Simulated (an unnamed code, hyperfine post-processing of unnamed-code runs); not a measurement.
# Muon sites in LuPO4

Wanted: stable muon positions in LuPO4, their energies and their couplings to electrons and nuclei. The muon is a hydrogen atom in the runs.

Method: DFT, PBE, plane-wave PAW, PAW set soft_1, spin-polarised where the cell is neutral, scalar-relativistic, in the unnamed code.

Most raw output is cut from this account.

## Step 1: The starting structure

The cell holds 13 atoms: 2 Lu, 2 P, 8 O and 1 H. Cell: a = 4.552 Å, b = 4.552 Å, c = 6.113 Å, α = 68.1°, β = 68.1°, γ = 90.0°. It derives from LuPO4. Nearest the centre at fractional (0.156, 0.151, 0.663): H13 at 0.00 Å, P3 at 1.75 Å, O11 at 1.81 Å, O5 at 1.82 Å, O9 at 1.85 Å, O10 at 1.92 Å, O12 at 1.94 Å, O7 at 2.00 Å. The cell carries charge +1.

Structure file:

```cif
data_structure
_symmetry_space_group_name_H-M 'P 1'
_symmetry_Int_Tables_number 1
_cell_length_a 4.5520
_cell_length_b 4.5520
_cell_length_c 6.1126
_cell_angle_alpha 68.140
_cell_angle_beta 68.140
_cell_angle_gamma 90.000
_cell_volume 107.68
loop_
_atom_site_label
_atom_site_type_symbol
_atom_site_fract_x
_atom_site_fract_y
_atom_site_fract_z
_atom_site_occupancy
Lu1 Lu 0.50000 0.50000 0.00000 1
Lu2 Lu 0.25000 0.75000 0.50000 1
P3 P 0.00000 0.00000 0.00000 1
P4 P 0.75000 0.25000 0.50000 1
O5 O 0.86660 0.97230 0.58840 1
O6 O 0.72230 0.79500 0.08840 1
O7 O 0.54500 0.43930 0.58840 1
O8 O 0.18930 0.11660 0.08840 1
O9 O 0.88340 0.27770 0.91160 1
O10 O 0.02770 0.45500 0.41160 1
O11 O 0.20500 0.81070 0.91160 1
O12 O 0.56070 0.13340 0.41160 1
H13 H 0.15577 0.15137 0.66282 1
```

## Step 2: Start at (0.156, 0.151, 0.663), cell charge +1

The muon is put into a void, 1.75 Å from the nearest atom. The cell has one electron fewer, as for a bare positive muon.

Input file input.yaml:

```yaml
crystal:
  lattice:
    - [4.552, 0.0, 0.0]
    - [0.0, 4.552, 0.0]
    - [2.276, 2.276, 5.1965]
  atoms:
    - { symbol: Lu, position: [0.5, 0.5, 0.0] }
    - { symbol: Lu, position: [0.25, 0.75, 0.5] }
    - { symbol: P, position: [0.0, 0.0, 0.0] }
    - { symbol: P, position: [0.75, 0.25, 0.5] }
    - { symbol: O, position: [0.8666, 0.9723, 0.5884] }
    - { symbol: O, position: [0.7223, 0.795, 0.0884] }
    - { symbol: O, position: [0.545, 0.4393, 0.5884] }
    - { symbol: O, position: [0.1893, 0.1166, 0.0884] }
    - { symbol: O, position: [0.8834, 0.2777, 0.9116] }
    - { symbol: O, position: [0.0277, 0.455, 0.4116] }
    - { symbol: O, position: [0.205, 0.8107, 0.9116] }
    - { symbol: O, position: [0.5607, 0.1334, 0.4116] }
    - { symbol: H, position: [0.15577, 0.15137, 0.66282] }
total_charge: 1
kpoints:
  mp_grid: { grid: [3, 3, 2] }
scf:
  lower_state_search: "off"
  occupations: { method: fermi_dirac, width: 0.02 }
hamiltonian:
  xc: pbe
  pseudopotentials: { kind: paw, paw: { folder: soft_1 } }
output:
  forces: true
# [... lines on directions and stored grids left out ...]
relax:
  f_tol: 0.03
  max_steps: 35
```

On the command line:

```bash
$ dft run input.yaml --threads 4 --pin off --max-ram 8192MiB --backend cpu --events-out ev --progress --plain --runs-dir out
```

It took 51 s on 4 threads of Arm Neoverse V1, shared host; peak memory 0.52 GiB; 3.2 min of CPU time.

The steps of the relaxation:

| step | energy less that of the first step (eV) | largest force component (eV/Å) |
| --- | --- | --- |
| 1 | 0.0000 | 10.8502 |
| 2 | -7.8003 | 6.4312 |
| 3 | -12.8860 | 2.3155 |
| 4 | -15.0443 | 1.3229 |
| 5 | -15.6911 | 1.8528 |
| 6 | -16.3477 | 1.7323 |
| 7 | -16.7213 | 1.0613 |
| 8 | -16.9035 | 0.7307 |
| 9 | -16.8936 | 1.6879 |
| 10 | -16.9291 | 0.1542 |
| 11 | -16.9397 | 0.0533 |
| 12 | -16.9404 | 0.0175 |

Relaxation step 9 was tried and not accepted.

The atoms that moved most (Å):

| atom | dx | dy | dz | length |
| --- | --- | --- | --- | --- |
| H13 | -1.026 | -0.061 | 0.405 | 1.105 |
| O10 | 0.142 | -0.085 | -0.455 | 0.484 |
| O9 | 0.195 | -0.077 | -0.376 | 0.431 |
| O12 | -0.016 | 0.057 | -0.413 | 0.417 |
| O8 | 0.196 | -0.078 | 0.357 | 0.415 |
| O6 | 0.061 | 0.061 | 0.400 | 0.409 |
| O7 | 0.216 | 0.136 | 0.281 | 0.379 |
| O11 | -0.040 | -0.102 | -0.361 | 0.378 |

Final coordinates:

```xyz
13
Lattice="4.5520 0.0000 0.0000 0.0000 4.5520 0.0000 2.2760 2.2760 5.1965" Properties=species:S:1:pos:R:3 pbc="T T T"
Lu    2.3820    2.2706   -0.0514
Lu    2.3291    4.5453    2.5951
P     0.1638   -0.0582    0.0836
P     4.5412    2.3870    2.4110
O     5.2433    5.8744    3.3787
O     3.5500    3.8810    0.8596
O     4.0361    3.4744    3.3385
O     1.2591    0.6542    0.8165
O     6.2915    3.2617    4.3609
O     1.2052    2.9227    1.6837
O     2.9675    5.6633    4.3757
O     3.4734    1.6006    1.7260
H     1.1915    2.1366    3.8489
```

Nearest to the muon at the end: O 1.06 Å, O 1.35 Å, P 1.89 Å, P 1.90 Å, O 2.12 Å, O 2.23 Å. The second moment of the nuclear dipoles gives a zero-field width Δ of 0.171 μs⁻¹.

With ³¹P at 1.89 Å and ³¹P at 1.90 Å as the nearest spin-1/2 nuclei, the zero-field signal is simulated from their dipoles alone.

Zero field, powder, muon with the nuclei of the cluster table alone, static positions. The muon polarisation, P(t) by time:

time (μs), muon polarisation, P(t) and a bar from the least value:
```
      0.0       1.00 ##############################
      0.5       0.99 ##############################
      1.0       0.98 #############################
      1.5       0.95 ############################
      2.0       0.92 ###########################
      2.5       0.88 ##########################
      3.0       0.83 ########################
      3.5       0.77 ######################
      4.0       0.71 ####################
      4.5       0.65 ##################
      5.0       0.59 ###############
      5.5       0.52 #############
      6.0       0.46 ###########
      6.5       0.40 #########
      7.0       0.34 #######
      7.5       0.29 #####
      8.0       0.25 ###
      8.5       0.21 ##
      9.0       0.18 #
      9.5       0.16 
     10.0       0.15 
     10.5       0.15 
     11.0       0.16 
     11.5       0.17 #
     12.0       0.20 ##
     12.5       0.23 ###
     13.0       0.27 ####
     13.5       0.31 ######
     14.0       0.35 #######
     14.5       0.40 #########
     15.0       0.45 ###########
```

The relaxation ends 1303 meV an atom lower, with a largest force component of 0.018 eV/Å.

## Step 3: Start at (0.156, 0.151, 0.663), neutral cell

The muon is put into a void, 1.75 Å from the nearest atom. The cell keeps the electron, as for muonium.

input.yaml, as its differences from that of step 2:

```diff
@@ -18,4 +18,5 @@
     - { symbol: O, position: [0.5607, 0.1334, 0.4116] }
-    - { symbol: H, position: [0.15577, 0.15137, 0.66282] }
-total_charge: 1
+    - { symbol: H, position: [0.15577, 0.15137, 0.66282], spin: 0.8 }
+magnetization:
+  spin_polarized: true
 kpoints:
```

The job ended after 68 s (4 threads; peak memory 0.56 GiB).

Relaxation path:

| step | energy less that of the first step (eV) | largest force component (eV/Å) |
| --- | --- | --- |
| 1 | 0.0000 | 12.2877 |
| 2 | -7.7807 | 5.8203 |
| 3 | -12.2955 | 1.9109 |
| 4 | -14.0963 | 1.0984 |
| 5 | -14.4977 | 0.4085 |
| 6 | -14.5236 | 0.6950 |
| 7 | -14.5787 | 0.1374 |
| 8 | -14.5802 | 0.2560 |
| 9 | -14.5841 | 0.0110 |
| 10 | -14.5841 | 0.0126 |

The atoms that moved most (Å):

| atom | dx | dy | dz | length |
| --- | --- | --- | --- | --- |
| H13 | 0.034 | -0.112 | -0.511 | 0.524 |
| O6 | -0.086 | 0.135 | 0.430 | 0.459 |
| O12 | 0.049 | 0.100 | -0.438 | 0.452 |
| O5 | -0.192 | -0.082 | 0.386 | 0.439 |
| O7 | 0.089 | 0.040 | 0.405 | 0.416 |
| O8 | 0.081 | -0.080 | 0.396 | 0.412 |
| O9 | 0.096 | 0.035 | -0.329 | 0.344 |
| O10 | 0.045 | -0.037 | -0.331 | 0.336 |

The relaxed structure:

```xyz
13
Lattice="4.5520 0.0000 0.0000 0.0000 4.5520 0.0000 2.2760 2.2760 5.1965" Properties=species:S:1:pos:R:3 pbc="T T T"
Lu    2.2915    2.2878    0.0372
Lu    2.2950    4.6122    2.6625
P    -0.0083    0.0157    0.0865
P     4.5603    2.2985    2.6192
O     5.0921    5.6828    3.4439
O     3.4027    3.9549    0.8890
O     3.9095    3.3789    3.4623
O     1.1436    0.6516    0.8550
O     6.1923    3.3736    4.4085
O     1.1078    2.9706    1.8079
O     2.8570    5.6571    4.5204
O     3.5382    1.6443    1.7005
H     2.2521    2.0856    2.9338
```

Nearest to the muon at the end: O 1.83 Å, O 1.84 Å, O 1.96 Å, O 2.03 Å, Lu 2.04 Å, O 2.05 Å. The cell's moment is 1.00 μB; no contact coupling was obtained.

## Step 4: Start at (0.952, 1.215, 0.511), cell charge +1

The muon is put 0.96 Å from its nearest atom, a rough guess at a bonding site. The cell has one electron fewer, as for a bare positive muon.

input.yaml, as its differences from that of step 3:

```diff
@@ -18,5 +18,4 @@
     - { symbol: O, position: [0.5607, 0.1334, 0.4116] }
-    - { symbol: H, position: [0.15577, 0.15137, 0.66282], spin: 0.8 }
-magnetization:
-  spin_polarized: true
+    - { symbol: H, position: [0.95162, 1.21471, 0.5115] }
+total_charge: 1
 kpoints:
@@ -31,3 +30,2 @@
   forces: true
-# [... lines on directions and stored grids left out ...]
 relax:
```

Wall time 33 s (4 threads); peak memory 0.51 GiB.

Step by step:

| step | energy less that of the first step (eV) | largest force component (eV/Å) |
| --- | --- | --- |
| 1 | 0.0000 | 39.1963 |
| 2 | -12.5141 | 18.7375 |
| 3 | -20.0626 | 7.2422 |
| 4 | -22.8856 | 3.3304 |
| 5 | -23.6568 | 1.5560 |
| 6 | -24.0056 | 1.0427 |
| 7 | -24.1667 | 0.7429 |
| 8 | -24.2221 | 0.5671 |
| 9 | -24.2398 | 0.1221 |
| 10 | -24.2413 | 0.0476 |
| 11 | -24.2418 | 0.0036 |

The atoms that moved most (Å):

| atom | dx | dy | dz | length |
| --- | --- | --- | --- | --- |
| H13 | 0.937 | 0.157 | -0.494 | 1.070 |
| O6 | -0.103 | 0.080 | 0.423 | 0.442 |
| O8 | -0.009 | -0.116 | 0.415 | 0.431 |
| O5 | -0.180 | -0.079 | 0.370 | 0.419 |
| O12 | -0.225 | 0.139 | -0.298 | 0.398 |
| O7 | 0.043 | 0.081 | 0.380 | 0.391 |
| O11 | -0.168 | -0.051 | -0.338 | 0.381 |
| O9 | 0.041 | 0.035 | -0.337 | 0.341 |

Nearest to the muon at the end: O 1.02 Å, O 1.55 Å, P 2.11 Å, O 2.17 Å, Lu 2.23 Å, O 2.28 Å. The second moment of the nuclear dipoles gives a zero-field width Δ of 0.162 μs⁻¹.

## Step 5: Start at (1.205, 1.297, 0.417), neutral cell

The electron is added to the relaxed positive state, to see whether it binds there.

Input file input.yaml:

```yaml
crystal:
  lattice:
    - [4.552, 0.0, 0.0]
    - [0.0, 4.552, 0.0]
    - [2.276, 2.276, 5.1965]
  atoms:
    - { symbol: Lu, position: [0.4920922715, 0.5011625813, -0.0073205212] }
    - { symbol: Lu, position: [0.2303247849, 0.7428454585, 0.5102078462] }
    - { symbol: P, position: [-0.0191054229, -0.0061805827, 0.0094710239] }
    - { symbol: P, position: [0.7056481378, 0.2314582483, 0.5194510465] }
    - { symbol: O, position: [0.7913714391, 0.9192436388, 0.6596307255] }
    - { symbol: O, position: [0.6590718917, 0.7718715832, 0.1697339022] }
    - { symbol: O, position: [0.5178256606, 0.4204758988, 0.6614697972] }
    - { symbol: O, position: [0.1473911165, 0.0511392085, 0.1682526373] }
    - { symbol: O, position: [0.924905862, 0.3177111352, 0.8468074708] }
    - { symbol: O, position: [0.0565318711, 0.4438025843, 0.3565646782] }
    - { symbol: O, position: [0.2007430319, 0.8319593283, 0.8464966817] }
    - { symbol: O, position: [0.5399628596, 0.1925275299, 0.3542304793] }
    - { symbol: H, position: [1.2048564962, 1.2966933876, 0.4165042324], spin: 0.8 }
magnetization:
  spin_polarized: true
kpoints:
  mp_grid: { grid: [3, 3, 2] }
scf:
  lower_state_search: "off"
  occupations: { method: fermi_dirac, width: 0.02 }
hamiltonian:
  xc: pbe
  pseudopotentials: { kind: paw, paw: { folder: soft_1 } }
output:
  forces: true
# [... lines on directions and stored grids left out ...]
relax:
  f_tol: 0.03
  max_steps: 35
```

The job ended after 79 s (4 threads; peak memory 0.56 GiB).

The steps of the relaxation:

| step | energy less that of the first step (eV) | largest force component (eV/Å) |
| --- | --- | --- |
| 1 | 0.0000 | 0.9743 |
| 2 | -0.0848 | 1.0453 |
| 3 | -0.5908 | 1.8391 |
| 4 | -0.9200 | 1.5266 |
| 5 | -1.2820 | 1.5889 |
| 6 | -1.6202 | 0.8487 |
| 7 | -1.6495 | 0.6466 |
| 8 | -1.6746 | 0.2115 |
| 9 | -1.6766 | 0.0303 |
| 10 | -1.6767 | 0.0094 |

The atoms that moved most (Å):

| atom | dx | dy | dz | length |
| --- | --- | --- | --- | --- |
| H13 | 0.276 | -0.216 | 0.710 | 0.792 |
| O12 | 0.176 | -0.043 | -0.201 | 0.270 |
| O10 | -0.059 | 0.134 | -0.106 | 0.181 |
| P4 | 0.068 | 0.058 | -0.141 | 0.167 |
| O11 | -0.082 | -0.061 | 0.061 | 0.119 |
| O5 | -0.110 | -0.007 | -0.045 | 0.119 |
| O6 | -0.081 | 0.050 | -0.053 | 0.109 |
| O8 | -0.008 | 0.031 | -0.080 | 0.087 |

Final coordinates:

```
Lu P O H
1.0
     4.55200    0.00000    0.00000
     0.00000    4.55200    0.00000
     2.27600    2.27600    5.19650
Lu P O H
2 2 8 1
Direct
  0.48409 0.50407 0.99548
  0.23217 0.76195 0.50068
  0.97404 0.00001 0.00503
  0.73405 0.25786 0.49235
  0.77157 0.92199 0.65106
  0.64629 0.78797 0.15961
  0.50999 0.41413 0.65459
  0.15337 0.06574 0.15279
  0.92037 0.32171 0.83662
  0.05380 0.48344 0.33624
  0.17680 0.81262 0.85830
  0.59792 0.20239 0.31557
  0.19716 0.18083 0.55318
```

Nearest to the muon at the end: O 1.83 Å, O 1.84 Å, O 1.96 Å, O 2.03 Å, Lu 2.04 Å, O 2.05 Å. The cell's moment is 1.00 μB; no contact coupling was obtained.

## Step 6: The sites together

| start | cell charge | energy above the lowest of this charge (eV) | nearest atoms (Å) | A_iso (MHz) | Δ (μs⁻¹) |
| --- | --- | --- | --- | --- | --- |
| 1 | +1 | 0.00 | O 1.06, O 1.35 | - | 0.171 |
| 1 | 0 | 0.00 | O 1.83, O 1.84 | - | - |
| 2 | +1 | 0.16 | O 1.02, O 1.55 | - | 0.162 |
| 2 | 0 | 0.00 | O 1.83, O 1.84 | - | - |

## Step 7: Summary of results

| Item | Value |
| --- | --- |
| lowest site found, positive muon | O 1.06, O 1.35 Å; Δ 0.171 μs⁻¹ |
| lowest site found, neutral cell | O 1.83, O 1.84 Å; no coupling read |

**Reading.** The positive muon binds to one O at 1.06 Å. In zero field the polarisation of the positive muon would relax on a scale of 1/Δ = 5.8 μs. Two starts end with the same nearest neighbours, probably on sites alike in the crystal; the cell's shape and the force tolerance can still part their energies a little. Only a few starting points were tried, so a lower site may exist. The muon is held at rest: its zero-point motion, several tenths of an eV, can reorder sites and changes contact couplings. A charged cell sits in a uniform background, and the muon's images lie only 4.6 Å apart, which can shift site energies by tenths of an eV. Semilocal functionals tend to spread the electron of a neutral centre too far.

[Logs are printed without paths, hosts, clocks, repeated set-up lines and the standing remarks that a program may print on its own settings, such as how far it seeks lower states.]

[Hosts, paths, dates, database ids (printed as entryN), source tags and the programs' standing remarks are cut or masked in the printed files.]
